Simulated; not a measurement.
# BN (F-43m): top mode with the field, highest of q along x, y and z against volume, fitted and tested on a withheld row

System: BN (F-43m), 1 B and 1 N in the cell. From the study “BN (F-43m): zone-centre modes under pressure”.

Method: DFT PBE, scalar-relativistic, plane waves, PAW; PAW set soft_1. Settings shared by all rows: cutoff 420 eV, 12×12×12 k-mesh. These are harmonic frequencies at zero temperature: anharmonic shifts, linewidths and thermal expansion are left out. Only the zone centre was solved, so an instability at another wavevector cannot show here.

Each row is one cell with its response, relaxed at fixed volume as far as symmetry leaves anything free; energies are extrapolated to zero smearing, and E0 is that at rest; shape and atoms are relaxed in each cell where symmetry leaves them free.

The table, with one value held back:

| volume (Å³/atom) | top mode with the field, highest of q along x, y and z (cm⁻¹) |
| --- | --- |
| 5.3549 | 1391.8 |
| 5.4739 | 1363.5 |
| 5.5929 | 1336.2 |
| 5.7118 | 1310.0 |
| 5.8308 | ? |
| 5.8903 | 1272.6 |
| 5.9498 | 1260.6 |
| 6.0688 | 1237.2 |
| 6.1878 | 1214.7 |
| 6.3068 | 1193.0 |

**Question.** Fit the rows given and predict the top mode with the field, highest of q along x, y and z at volume = 5.8308 Å³/atom.

**Law.** A mode with a constant Grüneisen parameter γ obeys ln ω = const − γ ln V, a straight line in u = ln(V/5.8903). In symbols, ln ω = c0 + c1 u, with top mode with the field, highest of q along x, y and z in cm⁻¹.

**Fit.** Least squares on 9 rows: the means are -0.0104104 for u and 7.15853 for ln ω; the sums about the means are Sxx = 0.0252 and Sxy = -0.0237481. So c1 = Sxy/Sxx = -0.94238 and c0 = 7.15853 − c1 × (-0.0104104) = 7.14872.

| volume (Å³/atom) | u | ln ω | computed | fit | computed − fit |
| --- | --- | --- | --- | --- | --- |
| 5.3549 | -0.095295 | 7.2384 | 1391.8 | 1392.04 | -0.24 |
| 5.4739 | -0.073316 | 7.2178 | 1363.5 | 1363.50 | 0.00 |
| 5.5929 | -0.051809 | 7.1976 | 1336.2 | 1336.14 | 0.06 |
| 5.7118 | -0.030773 | 7.1778 | 1310.0 | 1309.92 | 0.08 |
| 5.8903 | 0 | 7.1488 | 1272.6 | 1272.48 | 0.12 |
| 5.9498 | 0.010051 | 7.1393 | 1260.6 | 1260.48 | 0.12 |
| 6.0688 | 0.029854 | 7.1206 | 1237.2 | 1237.18 | 0.02 |
| 6.1878 | 0.049273 | 7.1023 | 1214.7 | 1214.74 | -0.04 |
| 6.3068 | 0.068321 | 7.0842 | 1193.0 | 1193.13 | -0.13 |

The slope gives γ = −c1 = 0.942: the frequency falls as the cell expands.

**Prediction.** At volume = 5.8308 Å³/atom, u = -0.010153, the fit gives ln ω = 7.1583, so the law predicts 1284.71 cm⁻¹. The computed value is 1284.8 cm⁻¹, 0.09 above the prediction (under 0.1 % of it). The row lies between fitted rows, so this is an interpolation.

Measured cost of this study's runs, whether or not they are used above (PBE, BN, 2 atoms, k-mesh 12×12×12, cutoff 420 eV), all on 4 threads of Arm Neoverse V2, shared host:

| run | runs | wall time |
| --- | --- | --- |
| cell relaxation | 2 | 0.6 to 1.2 s each |
| DFPT phonons and Raman tensors | 1 | 17 s |
| SCF | 9 | 0.29 to 0.31 s each |
| DFPT phonons | 9 | 2.7 to 2.9 s each |

[Hosts, paths, dates, database ids (printed as entryN), source tags and the programs' standing remarks are cut or masked in the printed files.]
